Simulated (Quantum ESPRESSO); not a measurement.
# HfS2 (P-3m1): what a setting does to the phonons, part 4 of 8

Wanted: convergence of the phonon frequencies of HfS2 (P-3m1).

Quantum ESPRESSO 7.5; DFT LDA, scalar-relativistic, plane waves, PseudoDojo norm-conserving pseudopotentials.

So far. Step 17 (Linear response at Γ, cutoff 46 Ry): The highest optical mode without the LO-TO term lies at 334.7 cm⁻¹, -0.3 from the run before, and the lowest at 154.5 cm⁻¹. Step 18 (Zone-centre response, cutoff 58 Ry): The highest optical mode without the LO-TO term lies at 334.8 cm⁻¹, +0.1 from the run before, and the lowest at 154.7 cm⁻¹. The relaxed cell has a = 3.549, c = 5.675 Å (conventional setting).

## (20) Linear response at Γ, cutoff 72 Ry

It starts from a fresh copy of the ground state of step 19.

File ph.in:

```
phonons
&inputph
   prefix = 'x'
   outdir = './tmp'
   fildyn = 's.dyn'
   tr2_ph = 1.0d-18
   epsil = .true.
/
0.000000000000 0.000000000000 0.000000000000
```

Command:

```sh
> OMP_NUM_THREADS=1 mpirun -n 8 ph.x -nk 8 -in ph.in > ph.out
```

Log:

```text
[banners, grids, parts of the stress and lines that vanish by symmetry left out]
[banner, memory and clock lines left out]
Program PHONON v.7.5

[...]
Exchange-correlation= PW
                           (   1   4   0   0   0   0   0)
[...]
kinetic-energy cut-off    =      72.0000  Ry
     charge density cut-off    =     288.0000  Ry
     convergence threshold     =      1.0E-18
[...]
Exchange-correlation= PW
                           (   1   4   0   0   0   0   0)
[...]
q = (   0.0000000   0.0000000   0.0000000 )
     13 Sym.Ops. (with q -> -q+G )
     G cutoff =  328.2195  (  34341 G-vectors)     FFT grid: ( 40, 40, 60)
     number of k points=    43
[...]
Mode symmetry, D_3d (-3m)  point group:
[...]
Dielectric constant
[...]
End of electric fields calculation
          Dielectric constant in cartesian axis
          (      12.752718782       0.000000002       0.000000000 )
[...]
atom    2  S     Mean Z*:       -2.71748
[...]
atom    3  S     Mean Z*:       -2.71748
[...]
q = (    0.000000000   0.000000000   0.000000000 )
[...]
freq (    1) =      -0.012266 [THz] =      -0.409133 [cm-1]
     freq (    2) =       0.003605 [THz] =       0.120264 [cm-1]
     freq (    3) =       0.003605 [THz] =       0.120264 [cm-1]
     freq (    4) =       4.637006 [THz] =     154.673884 [cm-1]
     freq (    5) =       4.637006 [THz] =     154.673884 [cm-1]
     freq (    6) =       7.945648 [THz] =     265.038297 [cm-1]
     freq (    7) =       7.945648 [THz] =     265.038297 [cm-1]
     freq (    8) =       9.252179 [THz] =     308.619461 [cm-1]
     freq (    9) =      10.036693 [THz] =     334.788042 [cm-1]
[...]
Mode symmetry, D_3d (-3m)  point group:
     freq (   1-   1) =         -0.4  [cm-1]   --> A_2u L_2'       I
     freq (   2-   3) =          0.1  [cm-1]   --> E_u  L_3'       I
     freq (   4-   5) =        154.7  [cm-1]   --> E_u  L_3'       I
     freq (   6-   7) =        265.0  [cm-1]   --> E_g  L_3        R
     freq (   8-   8) =        308.6  [cm-1]   --> A_2u L_2'       I
     freq (   9-   9) =        334.8  [cm-1]   --> A_1g L_1        R
```

Wall time 4.6 min (8 MPI ranks of Arm Neoverse V2, shared host); 36 min of CPU time.

The highest optical mode without the LO-TO term lies at 334.8 cm⁻¹, +0.0 from the run before, and the lowest at 154.7 cm⁻¹.

## (21) The series together: ecutwfc

No sum rule. Series, by row:

| ecutwfc (Ry) | mode 1 (cm⁻¹) | mode 2 (cm⁻¹) | mode 3 (cm⁻¹) | mode 4 (cm⁻¹) | mode 5 (cm⁻¹) | mode 6 (cm⁻¹) | mode 7 (cm⁻¹) | mode 8 (cm⁻¹) | mode 9 (cm⁻¹) | mean ε∞ | pressure (GPa) | CPU time (s) |
| --- | --- | --- | --- | --- | --- | --- | --- | --- | --- | --- | --- | --- |
| 20 | -3.06 | -1.02 | -1.02 | 159.6 | 159.6 | 265.5 | 265.5 | 308.7 | 335.5 | 10.46 | -26.13 | 184 |
| 29 | 0.38 | 0.38 | 0.52 | 155.1 | 155.1 | 265.6 | 265.6 | 308.3 | 335.8 | 10.81 | -11.84 | 521.6 |
| 38 | 0.55 | 0.7 | 0.7 | 154.7 | 154.7 | 265.2 | 265.2 | 308.7 | 335 | 10.77 | -3.41 | 864.2 |
| 46 | 0.67 | 0.81 | 0.81 | 154.5 | 154.5 | 264.9 | 264.9 | 308.5 | 334.7 | 10.75 | -0.63 | 1032 |
| 58 | -0.45 | 0.2 | 0.2 | 154.7 | 154.7 | 265 | 265 | 308.6 | 334.8 | 10.75 | -0.01 | 1700 |
| 72 | -0.41 | 0.12 | 0.12 | 154.7 | 154.7 | 265 | 265 | 308.6 | 334.8 | 10.75 | 0 | 2279 |

Shifts of the modes along the series. Frequency less that of the tightest run against ecutwfc:

| ecutwfc (Ry) | optical mode 1 (cm⁻¹) | optical mode 3 (cm⁻¹) | optical mode 5 (cm⁻¹) | optical mode 6 (cm⁻¹) |
| --- | --- | --- | --- | --- |
| 20.0 | 4.88 | 0.46 | 0.12 | 0.75 |
| 29.0 | 0.38 | 0.59 | -0.32 | 1.04 |
| 38.0 | -0.02 | 0.18 | 0.04 | 0.19 |
| 46.0 | -0.18 | -0.09 | -0.1 | -0.11 |
| 58.0 | 0.01 | 0 | 0 | 0 |
| 72.0 | 0 | 0 | 0 | 0 |

The optical modes lie up to 4.9 cm⁻¹ from the reference run of the series, and 0.01 cm⁻¹ in the run next to it. These are the frequencies of ph.x before the sum rule.

## (22) Ground state, k mesh 2×2×1

File scf.in:

```
&control
   calculation = 'scf'
   prefix = 'x'
   outdir = './tmp'
   pseudo_dir = './pseudo'
   tprnfor = .true.
   tstress = .true.
/
&system
   ibrav = 0
   nat = 3
   ntyp = 2
   ecutwfc = 58.0
   occupations = 'fixed'
   nbnd = 14
/
&electrons
   conv_thr = 1.0d-12
   mixing_beta = 0.7
   electron_maxstep = 100
/
ATOMIC_SPECIES
 Hf    178.4900  Hf.upf
 S      32.0600  S.upf
CELL_PARAMETERS angstrom
     3.549497893    0.000000000    0.000000000
    -1.774748947    3.073955346    0.000000000
     0.000000000    0.000000000    5.675294518
ATOMIC_POSITIONS crystal
 Hf     0.000000000   0.000000000   0.000000000
 S      0.666666667   0.333333333   0.745994870
 S      0.333333333   0.666666667   0.254005130
K_POINTS automatic
 2 2 1 0 0 0
```

Command:

```sh
> OMP_NUM_THREADS=1 mpirun -n 8 pw.x -nk 2 -in scf.in > scf.out
```

Log:

```text
[banners, grids, parts of the stress and lines that vanish by symmetry left out]
[banner, memory and clock lines left out]
Program PWSCF v.7.5

[...]
kinetic-energy cutoff     =      58.0000  Ry
     charge density cutoff     =     232.0000  Ry
     scf convergence threshold =      1.0E-12
[...]
Exchange-correlation= SLA  PW   NOGX NOGC
                           (   1   4   0   0   0   0   0)
[...]
12 Sym. Ops., with inversion, found
[...]
number of k points=     2
[...]
End of self-consistent calculation
[...]
highest occupied, lowest unoccupied level (ev):     8.4498    8.9979
!    total energy              =    -157.40219774 Ry
[...]
convergence has been achieved in  19 iterations
[...]
atom    1 type  1   force =     0.00000000    0.00000000    0.00000000
     atom    2 type  2   force =     0.00000000    0.00000000    0.02164954
     atom    3 type  2   force =     0.00000000    0.00000000   -0.02164954
     Total force =     0.030617     Total SCF correction =     0.000000
[...]
total   stress  (Ry/bohr**3)                   (kbar)     P=       28.38
[...]
XML data file, charge density, pseudopotentials, collected wavefunctions
```

Run time: 1.4 s. Hardware: 8 MPI ranks; 9.4 s of CPU time.

## (23) Linear response at Γ, k mesh 2×2×1

The response is a sum over the zone, so the k mesh is scanned at a fixed cell.

It starts from a fresh copy of the ground state of step 22.

ph.in is that of step 20.

Command:

```sh
> OMP_NUM_THREADS=1 mpirun -n 8 ph.x -nk 2 -in ph.in > ph.out
```

Log:

```text
[banners, grids, parts of the stress and lines that vanish by symmetry left out]
[banner, memory and clock lines left out]
Program PHONON v.7.5

[...]
Exchange-correlation= PW
                           (   1   4   0   0   0   0   0)
[...]
kinetic-energy cut-off    =      58.0000  Ry
     charge density cut-off    =     232.0000  Ry
     convergence threshold     =      1.0E-18
[...]
Exchange-correlation= PW
                           (   1   4   0   0   0   0   0)
[...]
q = (   0.0000000   0.0000000   0.0000000 )
     13 Sym.Ops. (with q -> -q+G )
     G cutoff =  264.3990  (   6228 G-vectors)     FFT grid: ( 36, 36, 54)
     number of k points=     2
[...]
Mode symmetry, D_3d (-3m)  point group:
[...]
Dielectric constant
[...]
End of electric fields calculation
          Dielectric constant in cartesian axis
          (      51.647296193       0.000000008       0.000000000 )
[...]
atom    2  S     Mean Z*:       -9.65087
[...]
atom    3  S     Mean Z*:       -9.65087
[...]
q = (    0.000000000   0.000000000   0.000000000 )
[...]
freq (    1) =      -8.566293 [THz] =    -285.740767 [cm-1]
     freq (    2) =      -8.566293 [THz] =    -285.740767 [cm-1]
     freq (    3) =      -0.003050 [THz] =      -0.101728 [cm-1]
     freq (    4) =       0.005479 [THz] =       0.182767 [cm-1]
     freq (    5) =       0.005479 [THz] =       0.182767 [cm-1]
     freq (    6) =       8.247898 [THz] =     275.120256 [cm-1]
     freq (    7) =       8.247898 [THz] =     275.120256 [cm-1]
     freq (    8) =       8.973966 [THz] =     299.339301 [cm-1]
     freq (    9) =      10.037771 [THz] =     334.824000 [cm-1]
[...]
Mode symmetry, D_3d (-3m)  point group:
     freq (   1-   2) =       -285.7  [cm-1]   --> E_u  L_3'       I
     freq (   3-   3) =         -0.1  [cm-1]   --> A_2u L_2'       I
     freq (   4-   5) =          0.2  [cm-1]   --> E_u  L_3'       I
     freq (   6-   7) =        275.1  [cm-1]   --> E_g  L_3        R
     freq (   8-   8) =        299.3  [cm-1]   --> A_2u L_2'       I
     freq (   9-   9) =        334.8  [cm-1]   --> A_1g L_1        R
```

Elapsed: 12 s, on 8 MPI ranks; 96 s of CPU time.

## (24) Self-consistent run for the response, k mesh 3×3×1

Changes to scf.in since step 22:

```diff
@@ -33,2 +33,2 @@
 K_POINTS automatic
- 2 2 1 0 0 0
+ 3 3 1 0 0 0
```

Command:

```sh
> OMP_NUM_THREADS=1 mpirun -n 8 pw.x -nk 2 -in scf.in > scf.out
```

Log:

```text
[banners, grids, parts of the stress and lines that vanish by symmetry left out]
[banner, memory and clock lines left out]
Program PWSCF v.7.5

[...]
kinetic-energy cutoff     =      58.0000  Ry
     charge density cutoff     =     232.0000  Ry
     scf convergence threshold =      1.0E-12
[...]
Exchange-correlation= SLA  PW   NOGX NOGC
                           (   1   4   0   0   0   0   0)
[...]
12 Sym. Ops., with inversion, found
[...]
number of k points=     3
[...]
End of self-consistent calculation
[...]
highest occupied, lowest unoccupied level (ev):     8.3079    9.2449
!    total energy              =    -157.47906357 Ry
[...]
convergence has been achieved in  19 iterations
[...]
atom    1 type  1   force =     0.00000000    0.00000000    0.00000000
     atom    2 type  2   force =    -0.00000000   -0.00000000    0.00743083
     atom    3 type  2   force =    -0.00000000   -0.00000000   -0.00743083
     Total force =     0.010509     Total SCF correction =     0.000000
[...]
total   stress  (Ry/bohr**3)                   (kbar)     P=       -3.01
[...]
XML data file, charge density, pseudopotentials, collected wavefunctions
```

It took 1.7 s on 8 MPI ranks; 13 s of CPU time.

## (25) Linear response at Γ, k mesh 3×3×1

It starts from a fresh copy of the ground state of step 24.

ph.in is that of step 23.

Command:

```sh
> OMP_NUM_THREADS=1 mpirun -n 8 ph.x -nk 2 -in ph.in > ph.out
```

Log:

```text
[banners, grids, parts of the stress and lines that vanish by symmetry left out]
[banner, memory and clock lines left out]
Program PHONON v.7.5

[...]
Exchange-correlation= PW
                           (   1   4   0   0   0   0   0)
[...]
kinetic-energy cut-off    =      58.0000  Ry
     charge density cut-off    =     232.0000  Ry
     convergence threshold     =      1.0E-18
[...]
Exchange-correlation= PW
                           (   1   4   0   0   0   0   0)
[...]
q = (   0.0000000   0.0000000   0.0000000 )
     13 Sym.Ops. (with q -> -q+G )
     G cutoff =  264.3990  (   6228 G-vectors)     FFT grid: ( 36, 36, 54)
     number of k points=     3
[...]
Mode symmetry, D_3d (-3m)  point group:
[...]
Dielectric constant
[...]
End of electric fields calculation
          Dielectric constant in cartesian axis
          (      24.670492961       0.000000004       0.000000000 )
[...]
atom    2  S     Mean Z*:       -4.81717
[...]
atom    3  S     Mean Z*:       -4.81717
[...]
q = (    0.000000000   0.000000000   0.000000000 )
[...]
freq (    1) =      -1.987321 [THz] =     -66.289910 [cm-1]
     freq (    2) =      -1.987321 [THz] =     -66.289910 [cm-1]
     freq (    3) =       0.006684 [THz] =       0.222950 [cm-1]
     freq (    4) =       0.013913 [THz] =       0.464101 [cm-1]
     freq (    5) =       0.013913 [THz] =       0.464101 [cm-1]
     freq (    6) =       8.014909 [THz] =     267.348592 [cm-1]
     freq (    7) =       8.014909 [THz] =     267.348592 [cm-1]
     freq (    8) =       8.829859 [THz] =     294.532398 [cm-1]
     freq (    9) =       9.919795 [THz] =     330.888733 [cm-1]
[...]
Mode symmetry, D_3d (-3m)  point group:
     freq (   1-   2) =        -66.3  [cm-1]   --> E_u  L_3'       I
     freq (   3-   3) =          0.2  [cm-1]   --> A_2u L_2'       I
     freq (   4-   5) =          0.5  [cm-1]   --> E_u  L_3'       I
     freq (   6-   7) =        267.3  [cm-1]   --> E_g  L_3        R
     freq (   8-   8) =        294.5  [cm-1]   --> A_2u L_2'       I
     freq (   9-   9) =        330.9  [cm-1]   --> A_1g L_1        R
```

Wall time 22 s (8 MPI ranks).

## (26) Ground state, k mesh 4×4×2

Changes to scf.in since step 24:

```diff
@@ -33,2 +33,2 @@
 K_POINTS automatic
- 3 3 1 0 0 0
+ 4 4 2 0 0 0
```

Command:

```sh
> OMP_NUM_THREADS=1 mpirun -n 8 pw.x -nk 8 -in scf.in > scf.out
```

Log:

```text
[banners, grids, parts of the stress and lines that vanish by symmetry left out]
[banner, memory and clock lines left out]
Program PWSCF v.7.5

[...]
kinetic-energy cutoff     =      58.0000  Ry
     charge density cutoff     =     232.0000  Ry
     scf convergence threshold =      1.0E-12
[...]
Exchange-correlation= SLA  PW   NOGX NOGC
                           (   1   4   0   0   0   0   0)
[...]
12 Sym. Ops., with inversion, found
[...]
number of k points=     8
[...]
End of self-consistent calculation
[...]
highest occupied, lowest unoccupied level (ev):     8.3013    8.8767
!    total energy              =    -157.47500292 Ry
[...]
convergence has been achieved in  15 iterations
[...]
atom    1 type  1   force =    -0.00000000    0.00000000    0.00000000
     atom    2 type  2   force =     0.00000000    0.00000000    0.00201737
     atom    3 type  2   force =     0.00000000    0.00000000   -0.00201737
     Total force =     0.002853     Total SCF correction =     0.000003
[...]
total   stress  (Ry/bohr**3)                   (kbar)     P=        5.99
[...]
XML data file, charge density, pseudopotentials, collected wavefunctions
```

Wall time 2.5 s (8 MPI ranks).

## (27) Zone-centre response, k mesh 4×4×2

It starts from a fresh copy of the ground state of step 26.

ph.in is that of step 25.

Command:

```sh
> OMP_NUM_THREADS=1 mpirun -n 8 ph.x -nk 8 -in ph.in > ph.out
```

Log:

```text
[banners, grids, parts of the stress and lines that vanish by symmetry left out]
[banner, memory and clock lines left out]
Program PHONON v.7.5

[...]
Exchange-correlation= PW
                           (   1   4   0   0   0   0   0)
[...]
kinetic-energy cut-off    =      58.0000  Ry
     charge density cut-off    =     232.0000  Ry
     convergence threshold     =      1.0E-18
[...]
Exchange-correlation= PW
                           (   1   4   0   0   0   0   0)
[...]
q = (   0.0000000   0.0000000   0.0000000 )
     13 Sym.Ops. (with q -> -q+G )
     G cutoff =  264.3990  (  24915 G-vectors)     FFT grid: ( 36, 36, 54)
     number of k points=     8
[...]
Mode symmetry, D_3d (-3m)  point group:
[...]
Dielectric constant
[...]
End of electric fields calculation
          Dielectric constant in cartesian axis
          (      20.158247424       0.000000003       0.000000000 )
[...]
atom    2  S     Mean Z*:       -3.97082
[...]
atom    3  S     Mean Z*:       -3.97082
[...]
q = (    0.000000000   0.000000000   0.000000000 )
[...]
freq (    1) =       0.021731 [THz] =       0.724852 [cm-1]
     freq (    2) =       0.024876 [THz] =       0.829772 [cm-1]
     freq (    3) =       0.024876 [THz] =       0.829772 [cm-1]
     freq (    4) =       2.670737 [THz] =      89.086186 [cm-1]
     freq (    5) =       2.670737 [THz] =      89.086186 [cm-1]
     freq (    6) =       7.935176 [THz] =     264.688991 [cm-1]
     freq (    7) =       7.935176 [THz] =     264.688991 [cm-1]
     freq (    8) =       9.191145 [THz] =     306.583595 [cm-1]
     freq (    9) =      10.079552 [THz] =     336.217655 [cm-1]
[...]
Mode symmetry, D_3d (-3m)  point group:
     freq (   1-   1) =          0.7  [cm-1]   --> A_2u L_2'       I
     freq (   2-   3) =          0.8  [cm-1]   --> E_u  L_3'       I
     freq (   4-   5) =         89.1  [cm-1]   --> E_u  L_3'       I
     freq (   6-   7) =        264.7  [cm-1]   --> E_g  L_3        R
     freq (   8-   8) =        306.6  [cm-1]   --> A_2u L_2'       I
     freq (   9-   9) =        336.2  [cm-1]   --> A_1g L_1        R
```

It took 37 s on 8 MPI ranks; 4.9 min of CPU time.

## (28) Ground state, k mesh 6×6×3

Changes to scf.in since step 26:

```diff
@@ -33,2 +33,2 @@
 K_POINTS automatic
- 4 4 2 0 0 0
+ 6 6 3 0 0 0
```

Command:

```sh
> OMP_NUM_THREADS=1 mpirun -n 8 pw.x -nk 8 -in scf.in > scf.out
```

Log:

```text
[banners, grids, parts of the stress and lines that vanish by symmetry left out]
[banner, memory and clock lines left out]
Program PWSCF v.7.5

[...]
kinetic-energy cutoff     =      58.0000  Ry
     charge density cutoff     =     232.0000  Ry
     scf convergence threshold =      1.0E-12
[...]
Exchange-correlation= SLA  PW   NOGX NOGC
                           (   1   4   0   0   0   0   0)
[...]
12 Sym. Ops., with inversion, found
[...]
number of k points=    17
[...]
End of self-consistent calculation
[...]
highest occupied, lowest unoccupied level (ev):     8.2816    8.9846
!    total energy              =    -157.48178911 Ry
[...]
convergence has been achieved in  16 iterations
[...]
atom    1 type  1   force =    -0.00000000    0.00000000    0.00000000
     atom    2 type  2   force =     0.00000000    0.00000000    0.00051608
     atom    3 type  2   force =     0.00000000    0.00000000   -0.00051608
     Total force =     0.000730     Total SCF correction =     0.000000
[...]
total   stress  (Ry/bohr**3)                   (kbar)     P=        1.10
[...]
XML data file, charge density, pseudopotentials, collected wavefunctions
```

Wall time 4.9 s (8 MPI ranks); 38 s of CPU time.

## (29) Linear response at Γ, k mesh 6×6×3

It starts from a fresh copy of the ground state of step 28.

ph.in is that of step 27.

Command:

```sh
> OMP_NUM_THREADS=1 mpirun -n 8 ph.x -nk 8 -in ph.in > ph.out
```

Log:

```text
[banners, grids, parts of the stress and lines that vanish by symmetry left out]
[banner, memory and clock lines left out]
Program PHONON v.7.5

[...]
Exchange-correlation= PW
                           (   1   4   0   0   0   0   0)
[...]
kinetic-energy cut-off    =      58.0000  Ry
     charge density cut-off    =     232.0000  Ry
     convergence threshold     =      1.0E-18
[...]
Exchange-correlation= PW
                           (   1   4   0   0   0   0   0)
[...]
q = (   0.0000000   0.0000000   0.0000000 )
     13 Sym.Ops. (with q -> -q+G )
     G cutoff =  264.3990  (  24915 G-vectors)     FFT grid: ( 36, 36, 54)
     number of k points=    17
[...]
Mode symmetry, D_3d (-3m)  point group:
[...]
Dielectric constant
[...]
End of electric fields calculation
          Dielectric constant in cartesian axis
          (      15.073517634       0.000000002       0.000000000 )
[...]
atom    2  S     Mean Z*:       -3.01950
[...]
atom    3  S     Mean Z*:       -3.01950
[...]
q = (    0.000000000   0.000000000   0.000000000 )
[...]
freq (    1) =       0.019924 [THz] =       0.664609 [cm-1]
     freq (    2) =       0.024341 [THz] =       0.811926 [cm-1]
     freq (    3) =       0.024341 [THz] =       0.811926 [cm-1]
     freq (    4) =       4.338226 [THz] =     144.707648 [cm-1]
     freq (    5) =       4.338226 [THz] =     144.707648 [cm-1]
     freq (    6) =       7.936183 [THz] =     264.722579 [cm-1]
     freq (    7) =       7.936183 [THz] =     264.722579 [cm-1]
     freq (    8) =       9.253257 [THz] =     308.655421 [cm-1]
     freq (    9) =      10.036955 [THz] =     334.796771 [cm-1]
[...]
Mode symmetry, D_3d (-3m)  point group:
     freq (   1-   1) =          0.7  [cm-1]   --> A_2u L_2'       I
     freq (   2-   3) =          0.8  [cm-1]   --> E_u  L_3'       I
     freq (   4-   5) =        144.7  [cm-1]   --> E_u  L_3'       I
     freq (   6-   7) =        264.7  [cm-1]   --> E_g  L_3        R
     freq (   8-   8) =        308.7  [cm-1]   --> A_2u L_2'       I
     freq (   9-   9) =        334.8  [cm-1]   --> A_1g L_1        R
```

Elapsed: 96 s, on 8 MPI ranks.

## (30) Self-consistent run for the response, k mesh 8×8×4

Changes to scf.in since step 28:

```diff
@@ -33,2 +33,2 @@
 K_POINTS automatic
- 6 6 3 0 0 0
+ 8 8 4 0 0 0
```

Command:

```sh
> OMP_NUM_THREADS=1 mpirun -n 8 pw.x -nk 8 -in scf.in > scf.out
```

Log:

```text
[banners, grids, parts of the stress and lines that vanish by symmetry left out]
[banner, memory and clock lines left out]
Program PWSCF v.7.5

[...]
kinetic-energy cutoff     =      58.0000  Ry
     charge density cutoff     =     232.0000  Ry
     scf convergence threshold =      1.0E-12
[...]
Exchange-correlation= SLA  PW   NOGX NOGC
                           (   1   4   0   0   0   0   0)
[...]
12 Sym. Ops., with inversion, found
[...]
number of k points=    35
[...]
End of self-consistent calculation
[...]
highest occupied, lowest unoccupied level (ev):     8.2772    8.8916
!    total energy              =    -157.48280420 Ry
[...]
convergence has been achieved in  15 iterations
[...]
atom    1 type  1   force =     0.00000000    0.00000000    0.00000000
     atom    2 type  2   force =     0.00000000    0.00000000    0.00007735
     atom    3 type  2   force =     0.00000000    0.00000000   -0.00007735
     Total force =     0.000109     Total SCF correction =     0.000001
[...]
total   stress  (Ry/bohr**3)                   (kbar)     P=        0.07
[...]
XML data file, charge density, pseudopotentials, collected wavefunctions
```

Run time: 7.5 s. Hardware: 8 MPI ranks.

[end of part 4 of 8]

[Host names and launcher messages were left out of these logs when they were recorded.]

[Logs are printed without paths, hosts, clocks, repeated set-up lines and the standing remarks that a program may print on its own settings, such as how far it seeks lower states.]

[Hosts, paths, dates, database ids (printed as entryN), source tags and the programs' standing remarks are cut or masked in the printed files.]
